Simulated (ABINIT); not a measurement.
# Beyond one shot: MoS2 (P6_3/mmc)

How far does self-consistency move the gap of MoS2 (P6_3/mmc)?

Calculated with ABINIT 10.8.3; PBEsol and many-body steps on it, plane waves.

The database entry behind the starting cell differs from later determinations by our own check (about 0.3 % long), so it need not match the best structure at ambient conditions.

## 1. The starting structure

It takes space group P6_3/mmc (No. 194, hexagonal). The conventional cell has a = 3.169 Å, b = 3.169 Å, c = 12.324 Å, α = 90.00°, β = 90.00°, γ = 120.00°. Mo has 6 S at 2.41 Å nearest. S has 3 Mo at 2.41 Å nearest. Farther neighbours and most contacts between anions are not listed.

Coordinates:

```cif
data_structure
_symmetry_space_group_name_H-M 'P 1'
_symmetry_Int_Tables_number 1
_cell_length_a 3.1690
_cell_length_b 3.1690
_cell_length_c 12.3240
_cell_angle_alpha 90.000
_cell_angle_beta 90.000
_cell_angle_gamma 120.000
_cell_volume 107.18
loop_
_atom_site_label
_atom_site_type_symbol
_atom_site_fract_x
_atom_site_fract_y
_atom_site_fract_z
_atom_site_occupancy
Mo1 Mo 0.33333 0.66667 0.25000 1
Mo2 Mo 0.66667 0.33333 0.75000 1
S3 S 0.33333 0.66667 0.62300 1
S4 S 0.66667 0.33333 0.12300 1
S5 S 0.33333 0.66667 0.87700 1
S6 S 0.66667 0.33333 0.37700 1
```

The cell and positions come from the Crystallography Open Database and are kept as given unless a step says otherwise.

## 2. Empty states on the mesh, 3×3×1 mesh, 383 bands

This step: ABINIT 10.8.3; DFT, PBEsol, plane waves, norm-conserving pseudopotentials.

The sums over transitions need many empty states on a uniform mesh; this step solves for them.

Contents of run.abi:

```
acell 3*1.0 Angstrom
rprim 
  3.169000000004 -0.000000000001 0.000000000000
  -1.584500000001 2.744434504597 0.000000000000
  0.000000000000 0.000000000000 12.324000000000
ntypat 2
znucl 42 16
natom 6
typat 1 1 2 2 2 2
xred 
  0.333333333333 0.666666666667 0.250000000000
  0.666666666667 0.333333333333 0.750000000000
  0.333333333333 0.666666666667 0.623000000000
  0.666666666667 0.333333333333 0.123000000000
  0.333333333333 0.666666666667 0.877000000000
  0.666666666667 0.333333333333 0.377000000000
pp_dirpath "pseudos"
pseudos "Mo.upf, S.upf"
ecut 36
ngkpt 3 3 1
nshiftk 1
shiftk 0 0 0
kptopt 1
chksymbreak 0
iscf -2
irdden 1
istwfk *1
nband 383
nbdbuf 34
tolwfr 1e-09
nstep 60
prtvol 0
indata_prefix "in"
outdata_prefix "out"
tmpdata_prefix "tmp"
```

On the command line:

```
$ OMP_NUM_THREADS=1 mpirun -n 3 abinit run.abi > log
```

Numbers of over 12 decimals in the logs are rounded to 6 here.

What it wrote:

```text
.Version 10.8.3 of ABINIT. v10.8.2 released Aug 2026.

 Symmetries : space group P6_3/m m c (#194); Bravais hP (primitive hexag.)
[... echo of the input left out ...]
== DATASET  1 ==================================================================
-   mpi_nproc: 3, omp_nthreads: 1 (-1 if OMP is not activated)

--- !DatasetInfo
iteration_state: {dtset: 1, }
dimensions: {natom: 6, nkpt: 3, mband: 383, nsppol: 1, nspinor: 1, nspden: 1, mpw: 7476, }
cutoff_energies: {ecut:  36.0, pawecutdg:  -1.0, }
[...]
4.44864    4.45114    4.45114    4.45331    4.45331    4.47666    4.51190    4.56205
   4.56206    4.57983    4.57986    4.59760    4.59770    4.61090    4.61106    4.63689
   4.63807    4.64062    4.64136    4.64409    4.67358    4.67551    4.68683
 prteigrs : prtvol=0 or 1, do not print more k-points.

== END DATASET(S) ==============================================================
================================================================================

 -outvars: echo values of variables after computation  --------
            nband         383
             nkpt           3
          spgroup         194
 [... the other variables as echoed above ...]

 Calculation completed.
```

Wall time 2.5 min (3 MPI ranks of Arm Neoverse V2, shared host); peak memory 0.41 GiB.

Numbers from this step:

```
gap                                                           : 1.037 eV
k of the valence top                                          : 0, 0, 0
k of the conduction bottom                                    : 0.3333, 0.3333, 0
least direct gap                                              : 1.652 eV
k points computed                                             : 3
lowest point of the top converged band, above the valence top : 106.9764 eV
```

On this mesh the gap is 1.037 eV.

The density comes from a self-consistent run that is not shown.

## 3. Screening, 3×3×1 mesh, 349 bands, screening to 179.6 eV

The RPA dielectric matrix is built and inverted for each q.

This step: RPA screening on PBEsol, plane waves, norm-conserving pseudopotentials.

run.abi, as its differences from that of step 2:

```diff
@@ -24,10 +24,11 @@
 chksymbreak 0
-iscf -2
-irdden 1
 istwfk *1
-nband 383
-nbdbuf 34
-tolwfr 1e-09
-nstep 60
-prtvol 0
+occopt 1
+irdwfk 1
+optdriver 3
+nband 349
+ecuteps 6.6
+inclvkb 2
+awtr 1
+symchi 1
 indata_prefix "in"
```

On the command line:

```
$ OMP_NUM_THREADS=1 mpirun -n 4 abinit run.abi > log
```

What it wrote:

```text
.Version 10.8.3 of ABINIT. v10.8.2 released Aug 2026.

 Symmetries : space group P6_3/m m c (#194); Bravais hP (primitive hexag.)
[... echo of the input left out ...]
== DATASET  1 ==================================================================
-   mpi_nproc: 4, omp_nthreads: 1 (-1 if OMP is not activated)

--- !DatasetInfo
iteration_state: {dtset: 1, }
dimensions: {natom: 6, nkpt: 3, mband: 349, nsppol: 1, nspinor: 1, nspden: 1, mpw: 7476, }
cutoff_energies: {ecut:  36.0, pawecutdg:  -1.0, }
electrons: {nelect:   5.20000000E+01, charge:   0.00000000E+00, occopt:   1.00000000E+00, tsmear:   1.00000000E-02, }

 SCREENING: Calculation of the susceptibility and dielectric matrices

 Based on a program developped by R.W. Godby, V. Olevano, G. Onida, and L. Reining.
 Incorporated in ABINIT by V. Olevano, G.-M. Rignanese, and M. Torrent.
.Using double precision arithmetic ; gwpc =  8

[... cell and pseudopotentials left out ...]
--------------------------------------------------------------------------------

 ==== K-mesh for the wavefunctions ====
 Number of points in the irreducible wedge :     3
[... list of points left out ...]
 Together with 24 symmetry operations and time-reversal symmetry
 yields     9 points in the full Brillouin Zone.

 ==== Q-mesh for the screening function ====
 Number of points in the irreducible wedge :     3
[... list of points left out ...]
 Together with 24 symmetry operations and time-reversal symmetry
 yields     9 points in the full Brillouin Zone.

 setmesh: FFT mesh size selected  =    20x   20x   90
          total number of points  =        36000

 vcoul_init : cutoff-mode = AUXILIARY_FUNCTION
 q-points for optical limit:   1
     1)      0.000010    0.000020    0.000030

- screening: taking advantage of time-reversal symmetry
- Maximum band index for partially occupied states nbvw = 26
- Remaining bands to be divided among processors   nbcw = 323
- Number of bands treated by each node ~80

 Number of electrons calculated from density =   52.0000; Expected =   52.0000
 average of density, n =  0.071892
 r_s =    1.4919
 omega_plasma =   25.8640 [eV]

 calculating chi0 at frequencies [eV] :
  1    0.000000E+00    0.000000E+00
  2    0.000000E+00    2.586399E+01

--------------------------------------------------------------------------------
  q-point number  1        q = ( 0.000000, 0.000000, 0.000000) [r.l.u.]
--------------------------------------------------------------------------------
[... chi0 elements left out ...]
 For q-point:  0.000010 0.000020 0.000030
  dielectric constant =  17.3483
  dielectric constant without local fields =  19.6576

  Average fulfillment of the sum rule on Im[epsilon] for q-point    1 :     87.46  [%]
[... wings left out ...]
  q-point number  2        q = ( 0.333333, 0.000000, 0.000000) [r.l.u.]
--------------------------------------------------------------------------------
[... chi0 elements left out ...]
  Average fulfillment of the sum rule on Im[epsilon] for q-point    2 :     86.22  [%]

 [... 1 further q-points ...]
```

Run time: 66 s. Hardware: 4 MPI ranks; peak memory 1.4 GiB; 4.4 min of CPU time.

This step gave:

```
ε∞ with local fields, on this mesh, along the program's q direction : 17.35
the same without local fields                                       : 19.66
plasma frequency                                                    : 25.86 eV
plane waves in the screening matrix                                 : 585
```

Local fields lower ε∞ by 12 %. On a Γ-centred mesh this coarse the value itself is usually too large, while a short band sum pulls it down.

## 4. G0W0

The self-energy is evaluated for the states that the input lists, and the levels follow from it, in one-shot runs by the linearised quasiparticle equation.

This step: G0W0 on PBEsol, plane waves, norm-conserving pseudopotentials.

run.abi, as its differences from that of step 3:

```diff
@@ -27,8 +27,17 @@
 irdwfk 1
-optdriver 3
+optdriver 4
 nband 349
+gwcalctyp 0
+ecutsigx 36
+symsigma 1
+nkptgw 2
+kptgw 
+  0.0000000000 0.0000000000 0.0000000000
+  0.3333333333 0.3333333333 0.0000000000
+bdgw 
+  25 28
+  25 28
 ecuteps 6.6
-inclvkb 2
-awtr 1
-symchi 1
+irdscr 1
+ppmodel 1
 indata_prefix "in"
```

What it wrote:

```text
.Version 10.8.3 of ABINIT. v10.8.2 released Aug 2026.

 Symmetries : space group P6_3/m m c (#194); Bravais hP (primitive hexag.)
[... echo of the input left out ...]
== DATASET  1 ==================================================================
-   mpi_nproc: 4, omp_nthreads: 1 (-1 if OMP is not activated)

--- !DatasetInfo
iteration_state: {dtset: 1, }
dimensions: {natom: 6, nkpt: 3, mband: 349, nsppol: 1, nspinor: 1, nspden: 1, mpw: 7476, }
cutoff_energies: {ecut:  36.0, pawecutdg:  -1.0, }
electrons: {nelect:   5.20000000E+01, charge:   0.00000000E+00, occopt:   1.00000000E+00, tsmear:   1.00000000E-02, }

 SIGMA: Calculation of the GW corrections

 Based on a program developped by R.W. Godby, V. Olevano, G. Onida, and L. Reining.
 Incorporated in ABINIT by V. Olevano, G.-M. Rignanese, and M. Torrent.
.Using double precision arithmetic ; gwpc =  8

[... cell and pseudopotentials left out ...]
--------------------------------------------------------------------------------

 ==== K-mesh for the wavefunctions ====
 Number of points in the irreducible wedge :     3
[... list of points left out ...]
 Together with 24 symmetry operations and time-reversal symmetry
 yields     9 points in the full Brillouin Zone.

 ==== Q-mesh for screening function ====
 Number of points in the irreducible wedge :     3
[... list of points left out ...]
 Together with 24 symmetry operations and time-reversal symmetry
 yields     9 points in the full Brillouin Zone.

 vcoul_init : cutoff-mode = AUXILIARY_FUNCTION
 q-points for optical limit:   1
     1)      0.000010    0.000020    0.000030
 setmesh: FFT mesh size selected  =    32x   32x  128
          total number of points  =       131072

 Number of electrons calculated from density =   52.0000; Expected =   52.0000
 average of density, n =  0.071892
 r_s =    1.4919
 omega_plasma =   25.8640 [eV]

 === KS Band Gaps ===
  >>>> For spin  1
   Minimum direct gap =   1.6518 [eV], located at k-point      :   0.3333  0.3333  0.0000
   Fundamental gap    =   1.0368 [eV], Top of valence bands at :   0.0000  0.0000  0.0000
                                       Bottom of conduction at :   0.3333  0.3333  0.0000
 SIGMA fundamental parameters:
 PLASMON POLE MODEL  1
 number of plane-waves for SigmaX                 7437
 number of plane-waves for SigmaC and W            585
 number of plane-waves for wavefunctions          7437
 number of bands                                   349
 number of independent spin polarizations            1
 number of spinorial components                      1
 number of k-points in IBZ                           3
 number of q-points in IBZ                           3
 number of symmetry operations                      24
 number of k-points in BZ                            9
 number of q-points in BZ                            9
 number of frequencies for dSigma/dE                 9
 frequency step for dSigma/dE [eV]                0.25
 number of omega for Sigma on real axis              0
 max omega for Sigma on real axis  [eV]           0.00
 zcut for avoiding poles [eV]                     0.10

 EPSILON^-1 parameters (SCR file):
 dimension of the eps^-1 matrix on file            585
 dimension of the eps^-1 matrix used               585
 number of plane-waves for wavefunctions          7437
 number of bands                                   349
 number of q-points in IBZ                           3
 number of frequencies                               2
 number of real frequencies                          1
 number of imag frequencies                          1

 matrix elements of self-energy operator (all in [eV])

 Perturbative Calculation

--- !SelfEnergy_ee
iteration_state: {dtset: 1, }
kpoint     : [   0.000,    0.000,    0.000, ]
spin       : 1
KS_gap     :    2.094
QP_gap     :    2.532
Delta_QP_KS:    0.438
data: !SigmaeeData |
     Band     E0 <VxcDFT>   SigX SigC(E0)      Z dSigC/dE  Sig(E)    E-E0       E
       25   7.228 -13.594 -16.570   2.107   0.773  -0.294 -14.265  -0.671   6.556
       26   8.399 -16.270 -17.350   0.799   0.768  -0.303 -16.486  -0.216   8.183
       27  10.493 -15.558 -10.907  -4.363   0.772  -0.295 -15.336   0.222  10.715
       28  10.493 -15.558 -10.907  -4.363   0.772  -0.295 -15.336   0.222  10.715

--- !SelfEnergy_ee
iteration_state: {dtset: 1, }
kpoint     : [   0.333,    0.333,    0.000, ]
spin       : 1
KS_gap     :    1.652
QP_gap     :    2.249
Delta_QP_KS:    0.597
data: !SigmaeeData |
     Band     E0 <VxcDFT>   SigX SigC(E0)      Z dSigC/dE  Sig(E)    E-E0       E
       25   7.612 -16.134 -17.417   1.080   0.770  -0.299 -16.291  -0.157   7.455
       26   7.784 -16.488 -17.740   1.055   0.769  -0.301 -16.639  -0.151   7.632
       27   9.435 -17.535 -12.657  -4.295   0.766  -0.306 -17.089   0.446   9.881
       28   9.435 -17.535 -12.657  -4.295   0.766  -0.306 -17.089   0.446   9.881

== END DATASET(S) ==============================================================
================================================================================

 -outvars: echo values of variables after computation  --------
           etotal      0.0000000000E+00
            nband         349
             nkpt           3
          spgroup         194
 [... the other variables as echoed above ...]

 Calculation completed.
```

The job ended after 36 s (4 MPI ranks; peak memory 1.4 GiB).

This step gave:

- G0W0 gap on the points computed: 1.698 eV
- starting gap on the mesh: 1.037 eV
- k of the valence top: 0, 0, 0
- k of the conduction bottom: 0.3333, 0.3333, 0
- Z at the valence top: 0.768
- Z at the conduction bottom: 0.766
- least direct G0W0 gap on the computed points: 2.249 eV

The gap on the mesh goes from 1.04 eV to 1.70 eV, a correction of +0.66 eV.

## 5. evGW0, cycle 1

This step: evGW0 on PBEsol, plane waves, norm-conserving pseudopotentials.

run.abi, as its differences from that of step 4:

```diff
@@ -29,12 +29,14 @@
 nband 349
-gwcalctyp 0
+gwcalctyp 10
 ecutsigx 36
 symsigma 1
-nkptgw 2
+nkptgw 3
 kptgw 
   0.0000000000 0.0000000000 0.0000000000
+  0.3333333333 0.0000000000 0.0000000000
   0.3333333333 0.3333333333 0.0000000000
 bdgw 
-  25 28
-  25 28
+  13 32
+  13 32
+  13 32
 ecuteps 6.6
```

What it wrote:

```text
.Version 10.8.3 of ABINIT. v10.8.2 released Aug 2026.

 Symmetries : space group P6_3/m m c (#194); Bravais hP (primitive hexag.)
[... echo of the input left out ...]
== DATASET  1 ==================================================================
-   mpi_nproc: 4, omp_nthreads: 1 (-1 if OMP is not activated)

--- !DatasetInfo
iteration_state: {dtset: 1, }
dimensions: {natom: 6, nkpt: 3, mband: 349, nsppol: 1, nspinor: 1, nspden: 1, mpw: 7476, }
cutoff_energies: {ecut:  36.0, pawecutdg:  -1.0, }
electrons: {nelect:   5.20000000E+01, charge:   0.00000000E+00, occopt:   1.00000000E+00, tsmear:   1.00000000E-02, }

 SIGMA: Calculation of the GW corrections

 Based on a program developped by R.W. Godby, V. Olevano, G. Onida, and L. Reining.
 Incorporated in ABINIT by V. Olevano, G.-M. Rignanese, and M. Torrent.
.Using double precision arithmetic ; gwpc =  8

[... cell and pseudopotentials left out ...]
--------------------------------------------------------------------------------

 ==== K-mesh for the wavefunctions ====
 Number of points in the irreducible wedge :     3
[... list of points left out ...]
 Together with 24 symmetry operations and time-reversal symmetry
 yields     9 points in the full Brillouin Zone.

 ==== Q-mesh for screening function ====
 Number of points in the irreducible wedge :     3
[... list of points left out ...]
 Together with 24 symmetry operations and time-reversal symmetry
 yields     9 points in the full Brillouin Zone.

 vcoul_init : cutoff-mode = AUXILIARY_FUNCTION
 q-points for optical limit:   1
     1)      0.000010    0.000020    0.000030
 setmesh: FFT mesh size selected  =    32x   32x  128
          total number of points  =       131072

 Number of electrons calculated from density =   52.0000; Expected =   52.0000
[...]
--- !SelfEnergy_ee
iteration_state: {dtset: 1, }
kpoint     : [   0.333,    0.000,    0.000, ]
spin       : 1
KS_gap     :    2.927
QP_gap     :    3.459
Delta_QP_KS:    0.532
data: !SigmaeeData |
     Band     E_DFT   <VxcDFT>   E(N-1)  <Hhartree>   SigX  SigC[E(N-1)]    Z     dSigC/dE  Sig[E(N)]  DeltaE  E(N)_pert E(N)_diago
[...]
--- !SelfEnergy_ee
iteration_state: {dtset: 1, }
kpoint     : [   0.333,    0.333,    0.000, ]
spin       : 1
KS_gap     :    1.652
QP_gap     :    2.249
Delta_QP_KS:    0.597
data: !SigmaeeData |
     Band     E_DFT   <VxcDFT>   E(N-1)  <Hhartree>   SigX  SigC[E(N-1)]    Z     dSigC/dE  Sig[E(N)]  DeltaE  E(N)_pert E(N)_diago
[...]
31    11.227   -17.225    11.227    28.452   -12.046    -4.728     0.761    -0.315   -16.882     0.344    11.571    11.679
       32    11.243   -16.169    11.243    27.412   -10.853    -4.810     0.771    -0.297   -15.779     0.391    11.634    11.750

 New Fermi energy :        3.332233E-01 Ha ,    9.067469E+00 eV

 === QP Band Gaps ===
  >>>> For spin  1
   Minimum direct gap =   2.4308 [eV], located at k-point      :   0.3333  0.3333  0.0000
   Fundamental gap    =   1.9006 [eV], Top of valence bands at :   0.0000  0.0000  0.0000
                                       Bottom of conduction at :   0.3333  0.3333  0.0000

 writing QP data on file : out_QPS

 Convergence of QP corrections
 >>>>> For spin  1 <<<<<
.  kptgw no:  1; Maximum DeltaE = ( -15.006  -0.000) for band index:  3
.  kptgw no:  2; Maximum DeltaE = (   0.211   0.000) for band index:  9
.  kptgw no:  3; Maximum DeltaE = (   0.326   0.000) for band index: 10

== END DATASET(S) ==============================================================
================================================================================

 -outvars: echo values of variables after computation  --------
           etotal      0.0000000000E+00
            nband         349
             nkpt           3
          spgroup         194
 [... the other variables as echoed above ...]

 Calculation completed.
```

Wall time 5 min (4 MPI ranks); peak memory 1.6 GiB; 20 min of CPU time.

This step gave:

* quasiparticle gap on the points computed: 1.901 eV
* gap of the density functional on the mesh: 1.037 eV
* k of the valence top: 0, 0, 0
* k of the conduction bottom: 0.3333, 0.3333, 0
* Z at the valence top: 0.768
* Z at the conduction bottom: 0.766
* least direct quasiparticle gap on the computed points: 2.431 eV

Against G0W0 in ABINIT (3×3×1 mesh, 349 bands, screening to 179.6 eV, Godby-Needs plasmon pole), the gap moves by +0.203 eV. This first cycle still uses the starting levels; it takes the full correction, at all points of the mesh, and its linearised value is 1.698 eV.

## 6. evGW0, cycle 2

The corrected levels of the last cycle go back in.

run.abi, as its differences from that of step 5:

```diff
@@ -44,2 +44,3 @@
 ppmodel 1
+irdqps 1
 indata_prefix "in"
```

What it wrote:

```text
.Version 10.8.3 of ABINIT. v10.8.2 released Aug 2026.

 Symmetries : space group P6_3/m m c (#194); Bravais hP (primitive hexag.)
[... echo of the input left out ...]
== DATASET  1 ==================================================================
-   mpi_nproc: 4, omp_nthreads: 1 (-1 if OMP is not activated)

--- !DatasetInfo
iteration_state: {dtset: 1, }
dimensions: {natom: 6, nkpt: 3, mband: 349, nsppol: 1, nspinor: 1, nspden: 1, mpw: 7476, }
cutoff_energies: {ecut:  36.0, pawecutdg:  -1.0, }
[...]
Convergence of QP corrections
 >>>>> For spin  1 <<<<<
.  kptgw no:  1; Maximum DeltaE = (   0.000   0.000) for band index:  1
.  kptgw no:  2; Maximum DeltaE = (   0.079  -0.000) for band index:  4
.  kptgw no:  3; Maximum DeltaE = (   0.023  -0.000) for band index:  5

== END DATASET(S) ==============================================================
================================================================================

 -outvars: echo values of variables after computation  --------
           etotal      0.0000000000E+00
            nband         349
             nkpt           3
          spgroup         194
 [... the other variables as echoed above ...]

 Calculation completed.
```

Elapsed: 5 min, on 4 MPI ranks; peak memory 1.6 GiB; 20 min of CPU time.

Numbers from this step:

```
quasiparticle gap on the points computed              : 1.755 eV
gap of the density functional on the mesh             : 1.037 eV
k of the valence top                                  : 0, 0, 0
k of the conduction bottom                            : 0.3333, 0.3333, 0
least direct quasiparticle gap on the computed points : 2.302 eV
```

Against the cycle before, the gap moves by −0.146 eV.

(Continued in part 2 of 3.)

[Paths, hosts, dates, memory and timing lines, banners, echoed tables and standing remarks are left out of the program output.]

[Logs are printed without paths, hosts, clocks, repeated set-up lines and the standing remarks that a program may print on its own settings, such as how far it seeks lower states.]

[Runs of the session that timed out or met a known fault of the program may be left out.]

[Hosts, paths, dates, database ids (printed as entryN), source tags and the programs' standing remarks are cut or masked in the printed files.]

[G0W0 gaps are taken among the corrected bands and points alone; a level outside them can change the order at an edge.]

[Where the unnamed code stands beside ABINIT at settings called matched, ABINIT's density can come from a denser mesh and the files from another edition; pairs whose starting gaps differed by over 0.03 eV were left out, so agreement reads better than it is.]
